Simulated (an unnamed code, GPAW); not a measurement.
# Optical response of a layer of SnSe2 (model structure)

Aim: how much light one layer of SnSe2 (model structure) absorbs, and at which energies. The cell was made here by substitution or stacking, whether or not such a phase is known. The cell is first relaxed with the unnamed code.

Method: DFT, revPBE, plane-wave PAW (GPAW data sets), scalar-relativistic, RPA, optical limit, in GPAW 26.7.0.

Most raw output is cut from this account.

## Step 1: Set-up

The cell holds 3 atoms: 1 Sn and 2 Se. Cell: a = 3.369 Å, b = 3.369 Å, c = 29.639 Å, α = 90.0°, β = 90.0°, γ = 120.0°. All Ti replaced by Sn in a single layer of TiSe2. Vacuum lies along c. The height across the vacuum is the one that the program set for its solve, not the one typed.

## Step 2: Relaxation

Spectra hang on bond lengths, so the cell is first brought to its minimum.

This step: DFT, revPBE, plane-wave PAW, default files, scalar-relativistic, relaxation (unnamed code).

Contents of input.yaml:

```yaml
crystal:
  lattice:
    - [3.3689240015, 0.0, 0.0]
    - [-1.6844620007, 2.9175737687, 0.0]
    - [0.0, 0.0, 19.0644416]
  atoms:
    - { symbol: Sn, position: [0.3333333333, 0.6666666667, 0.5] }
    - { symbol: Se, position: [0.0, 0.0, 0.5765731] }
    - { symbol: Se, position: [0.6666666667, 0.3333333333, 0.4234269] }
  periodic: [true, true, false]
kpoints:
  mp_grid: { grid: [8, 8, 1] }
scf:
  occupations: { method: fermi_dirac, width: 0.05 }
hamiltonian:
  xc: revpbe
output:
  forces: true
  stress: true
  write_density: true
  write_potential: true
  elf: true
  volumetric_format: npy
relax:
  f_tol: 0.02
  max_steps: 50
  cell: {}
```

Run with:

```sh
$ dft run input.yaml --threads 1 --pin off --max-ram 4096MiB --backend cpu --events-out ev --progress --plain --runs-dir out
```

Elapsed: 45 s, on 1 thread of Intel Xeon 6975P-C (Granite Rapids), shared host; peak memory 0.64 GiB.

With the open boundary the program solves in a cell lengthened to 29.6 Å along the normal; volumes below are of that cell.

Relaxation path:

| step | energy less that of the first step (eV) | largest force component (eV/Å) | volume (Å³) |
| --- | --- | --- | --- |
| 1 | 0.0000 | 5.4094 | 291.33 |
| 2 | -1.8012 | 1.2729 | 302.80 |
| 3 | -2.6102 | 0.6539 | 332.98 |
| 4 | -2.9831 | 0.1713 | 364.03 |
| 5 | -3.0500 | 0.0286 | 382.79 |
| 6 | -3.0526 | 0.0015 | 387.55 |
| 7* | -3.0687 | 0.0027 | 387.55 |
| 8 | -3.0696 | 0.0061 | 390.18 |
| 9 | -3.0696 | 0.0000 | 390.76 |
| 10* | -3.0697 | 0.0000 | 390.76 |

Relaxation steps marked * repeat the geometry before them on a plane-wave basis chosen anew for their cell, so energy and pressure can jump there.

Forces are held to the 12 operations that the run works with; a distortion that breaks them can't arise in this run.

| cell as run | before | after | change |
| --- | --- | --- | --- |
| a (Å) | 3.369 | 3.902 | +15.8 % |
| b (Å) | 3.369 | 3.902 | +15.8 % |

The atoms that moved most (Å, along periodic axes as changes of fractional coordinates times the final cell, across vacuum about the mean position):

| atom | dx | dy | dz | length |
| --- | --- | --- | --- | --- |
| Se2 | 0.000 | 0.000 | 0.136 | 0.136 |
| Se3 | 0.000 | 0.000 | -0.136 | 0.136 |

The relaxed structure:

```xyz
3
Lattice="3.9017 0.0000 0.0000 -1.9509 3.3790 0.0000 0.0000 0.0000 29.6393" Properties=species:S:1:pos:R:3
Sn    0.0000    2.2527    9.5322
Se    0.0000    0.0000   11.1284
Se    1.9509    1.1263    7.9360
```

The relaxation ends with a largest force component of 3.5e-5 eV/Å.

## Step 3: Ground state

The self-consistent density comes first; it also tells whether there is a gap, which decides the occupations and the need for a Drude term.

This step: DFT, revPBE, plane-wave PAW (GPAW data sets), scalar-relativistic, ground state (GPAW 26.7.0).

The cell differs from the one that the last finished run ended in (c 29.639 → 19.064 Å).

Contents of gs.py:

```python
from ase import Atoms
from ase.dft.bandgap import bandgap
from gpaw import GPAW, PW, FermiDirac

atoms = Atoms(['Sn', 'Se', 'Se'],
              cell=[[3.901715301215, 0.000000000000, 0.000000000000],
                    [-1.950857650608, 3.378984569187, 0.000000000000],
                    [0.000000000000, 0.000000000000, 19.064441600000]],
              scaled_positions=[[0.333333333333, 0.666666666667, 0.500000000000],
                                [0.000000000000, 0.000000000000, 0.583726985900],
                                [0.666666666667, 0.333333333333, 0.416273014100]],
              pbc=[True, True, False])
atoms.calc = GPAW(mode=PW(400), xc='revPBE', kpts={'size': (7, 7, 1), 'gamma': True},
                  occupations=FermiDirac(0.05), maxiter=150, txt='gs.txt')
print('energy (eV)', atoms.get_potential_energy())
print('Fermi level (eV)', atoms.calc.get_fermi_level())
print('valence electrons', atoms.calc.get_number_of_electrons())
print('gap (eV)', bandgap(atoms.calc, output=None)[0])
print('direct gap (eV)', bandgap(atoms.calc, direct=True, output=None)[0])
atoms.calc.write('gs.gpw')
```

Run with:

```sh
$ OMP_NUM_THREADS=1 python gs.py
```

Read-outs, printed or worked out from the files:

```
energy                 : -11.14 eV
Fermi energy           : -2.150 eV
gap on the k-mesh      : 0.9388 eV
direct gap on the mesh : 1.207 eV
electrons              : 26
```

There is a gap, 0.94 eV on this mesh (points off the mesh can give less), so no carriers' term is needed.

## Step 4: Bands for the response

At the fixed density, many empty bands are solved on the mesh of the response, since the spectrum sums over them.

This step: DFT, revPBE, plane-wave PAW (GPAW data sets), scalar-relativistic, bands at fixed density (GPAW 26.7.0).

Contents of nscf.py:

```python
from ase.dft.bandgap import bandgap
from gpaw import GPAW, FermiDirac

calc = GPAW('gs.gpw').fixed_density(kpts={'size': (18, 18, 1), 'gamma': True}, nbands=59, convergence={'bands': 53},
                                    occupations=FermiDirac(0.001), txt='nscf.txt')
print('gap (eV)', bandgap(calc, output=None)[0])
print('direct gap (eV)', bandgap(calc, direct=True, output=None)[0])
print('top band over the Fermi level (eV)', min(calc.get_eigenvalues(kpt=k)[52] for k in range(len(calc.get_ibz_k_points()))) - calc.get_fermi_level())
calc.write('full.gpw', mode='all')
```

Run with:

```sh
$ OMP_NUM_THREADS=1 python nscf.py
```

This step gave:

| Quantity | Value |
| --- | --- |
| gap on the k-mesh | 0.8520 eV |
| direct gap on the mesh | 1.138 eV |

## Step 5: Dielectric function, RPA

Transitions between filled and empty bands, summed over the zone, give the optical response, so mesh, band count and broadening shape it.

The induced potential is part of this response.

This step: DFT, revPBE, plane-wave PAW (GPAW data sets), scalar-relativistic, RPA, optical limit (GPAW 26.7.0).

Contents of df.py:

```python
from gpaw.response.df import DielectricFunction

df = DielectricFunction('full.gpw', frequencies={'type': 'nonlinear', 'domega0': 0.03, 'omega2': 8},
                        ecut=30,
                        eta=0.1,
                        nbands=53,
                        truncation='2D',
                        txt='df.txt')
for direction in ['x', 'z']:
    df.get_polarizability(xc='RPA', direction=direction, filename=f'df_{direction}.csv')
```

Run with:

```sh
$ OMP_NUM_THREADS=1 python df.py
```

Numbers from this step:

| Quantity | Value |
| --- | --- |
| static polarisability along x | 4.578 Å |

Some rows of df_x.csv (energy; Re and Im without local fields; Re and Im with them):

```text
0.000000, 5.136261, 0.000000, 4.577899, -0.000000
0.460735, 5.245342, 0.049882, 4.677151, 0.045482
0.943989, 5.676719, 0.152363, 5.073241, 0.141495
1.451455, 6.507818, 0.838692, 5.818804, 0.803720
1.984998, 6.750494, 2.452478, 5.936532, 2.316900
2.546682, 6.558511, 3.288635, 5.537725, 3.006534
3.138794, 7.501826, 9.275898, 6.820811, 7.438118
3.763875, 2.680241, 6.261247, 2.243760, 5.477654
4.424758, 1.762671, 8.535047, 1.442552, 7.136242
5.124608, -1.786782, 4.733554, -1.299389, 3.957925
5.866977, -1.612876, 4.597523, -0.813341, 3.823159
6.655862, -2.551108, 1.861031, -2.622267, 2.283500
7.495775, -1.010278, 1.121793, -1.335435, 0.904862
8.391833, -1.210868, 2.682867, -0.585731, 1.901374
9.349861, -1.371683, 1.455680, -1.012702, 1.260141
10.376517, -1.150151, 0.791964, -0.990187, 0.703858
11.479449, -1.136294, 0.755589, -0.875885, 0.719998
12.667487, -0.947734, 0.501107, -0.764475, 0.456645
13.950874, -0.803243, 0.352940, -0.571239, 0.420118
15.341572, -0.677120, 0.232888, -0.554068, 0.329161
16.853625, -0.550268, 0.212389, -0.412211, 0.193850
```

The absorbance of the free sheet, E ∥ x has structure finer than the step of the table below, so its rows give means over 0.5 eV, whole bins alone (the curve runs from 0 to 18.0 eV). Peaks (eV: height): 3.26: 16.5, 4.65: 17.6, 6.28: 15.5, 8.39: 9.20.

Sum at mesh points, not converged in k; values under the direct gap are tails of Lorentzian lines. The absorbance of the free sheet, E ∥ x by photon energy; means over each step:

| photon energy (eV) | absorbance of the free sheet, E ∥ x (%) |
| --- | --- |
| 0.5 | 0.0183 |
| 1.0 | 0.140 |
| 1.5 | 0.924 |
| 2.0 | 2.96 |
| 2.5 | 5.01 |
| 3.0 | 9.80 |
| 3.5 | 12.0 |
| 4.0 | 11.9 |
| 4.5 | 15.8 |
| 5.0 | 12.2 |
| 5.5 | 11.2 |
| 6.0 | 13.0 |
| 6.5 | 11.5 |
| 7.0 | 6.59 |
| 7.5 | 4.35 |
| 8.0 | 5.28 |
| 8.5 | 8.75 |
| 9.0 | 7.71 |
| 9.5 | 6.82 |
| 10.0 | 4.71 |
| 10.5 | 4.38 |
| 11.0 | 4.72 |
| 11.5 | 4.68 |
| 12.0 | 3.91 |
| 12.5 | 3.89 |
| 13.0 | 3.13 |
| 13.5 | 3.71 |
| 14.0 | 3.60 |
| 14.5 | 3.62 |
| 15.0 | 3.46 |
| 15.5 | 3.04 |
| 16.0 | 2.47 |
| 16.5 | 2.04 |
| 17.0 | 1.97 |
| 17.5 | 2.37 |

The Im polarisability per area has structure finer than the step of the table below, so its rows give means over 0.5 eV, whole bins alone (the curve runs from 0 to 18.0 eV). Peaks (eV: height): E ∥ x 3.26: 9.59, 4.65: 7.27, 6.28: 4.62; E ∥ z 17.61: 1.48.

Sum at mesh points, not converged in k; values under the direct gap are tails of Lorentzian lines. The Im polarisability per area by photon energy; means over each step:

| photon energy (eV) | E ∥ x (Å) | E ∥ z (Å) |
| --- | --- | --- |
| 0.5 | 0.0520 | 2.2e-4 |
| 1.0 | 0.205 | 4.7e-4 |
| 1.5 | 0.947 | 7.8e-4 |
| 2.0 | 2.37 | 0.00141 |
| 2.5 | 3.33 | 0.00538 |
| 3.0 | 5.72 | 0.0104 |
| 3.5 | 6.26 | 0.0103 |
| 4.0 | 5.31 | 0.00869 |
| 4.5 | 6.63 | 0.0106 |
| 5.0 | 4.40 | 0.0295 |
| 5.5 | 3.61 | 0.0314 |
| 6.0 | 3.94 | 0.0265 |
| 6.5 | 3.20 | 0.0404 |
| 7.0 | 1.59 | 0.0675 |
| 7.5 | 0.955 | 0.0961 |
| 8.0 | 1.09 | 0.148 |
| 8.5 | 1.78 | 0.155 |
| 9.0 | 1.47 | 0.195 |
| 9.5 | 1.22 | 0.136 |
| 10.0 | 0.780 | 0.124 |
| 10.5 | 0.686 | 0.127 |
| 11.0 | 0.708 | 0.125 |
| 11.5 | 0.672 | 0.168 |
| 12.0 | 0.534 | 0.183 |
| 12.5 | 0.510 | 0.195 |
| 13.0 | 0.390 | 0.305 |
| 13.5 | 0.449 | 0.403 |
| 14.0 | 0.419 | 0.391 |
| 14.5 | 0.407 | 0.367 |
| 15.0 | 0.375 | 0.423 |
| 15.5 | 0.319 | 0.515 |
| 16.0 | 0.249 | 0.719 |
| 16.5 | 0.198 | 0.957 |
| 17.0 | 0.186 | 1.17 |
| 17.5 | 0.218 | 1.40 |

## Step 6: Results

```
static polarisability along x : 4.58 Å
```

What this shows: At this level (revPBE, RPA) the SnSe2 sheet has a static in-plane polarisability of 4.58 Å and absorbs 5.1 % of green light at normal incidence. On the mesh the gap is 0.85 eV and the least direct gap 1.14 eV, so on this mesh the band edges lie at different points. Excitons and phonon-assisted transitions are missing; revPBE gaps are as a rule too small, which pulls the onset down and the polarisability up. Spin-orbit coupling is left out although heavy atoms are present. The curves end at 18 eV, about where the summed bands run out. GPAW gives the polarisability directly, with the Coulomb interaction cut off across the sheet. The sum runs over mesh points 0.10 Å⁻¹ apart with no interpolation, so peaks are partly noise of the mesh; over so small a direct gap single mesh points weigh heavily, so ε∞, n and their changes from run to run can be far off.

[Machine, clock and banner lines and Python warnings are left out of the logs.]

[Logs are printed without paths, hosts, clocks, repeated set-up lines and the standing remarks that a program may print on its own settings, such as how far it seeks lower states.]

[Hosts, paths, dates, database ids (printed as entryN), source tags and the programs' standing remarks are cut or masked in the printed files.]
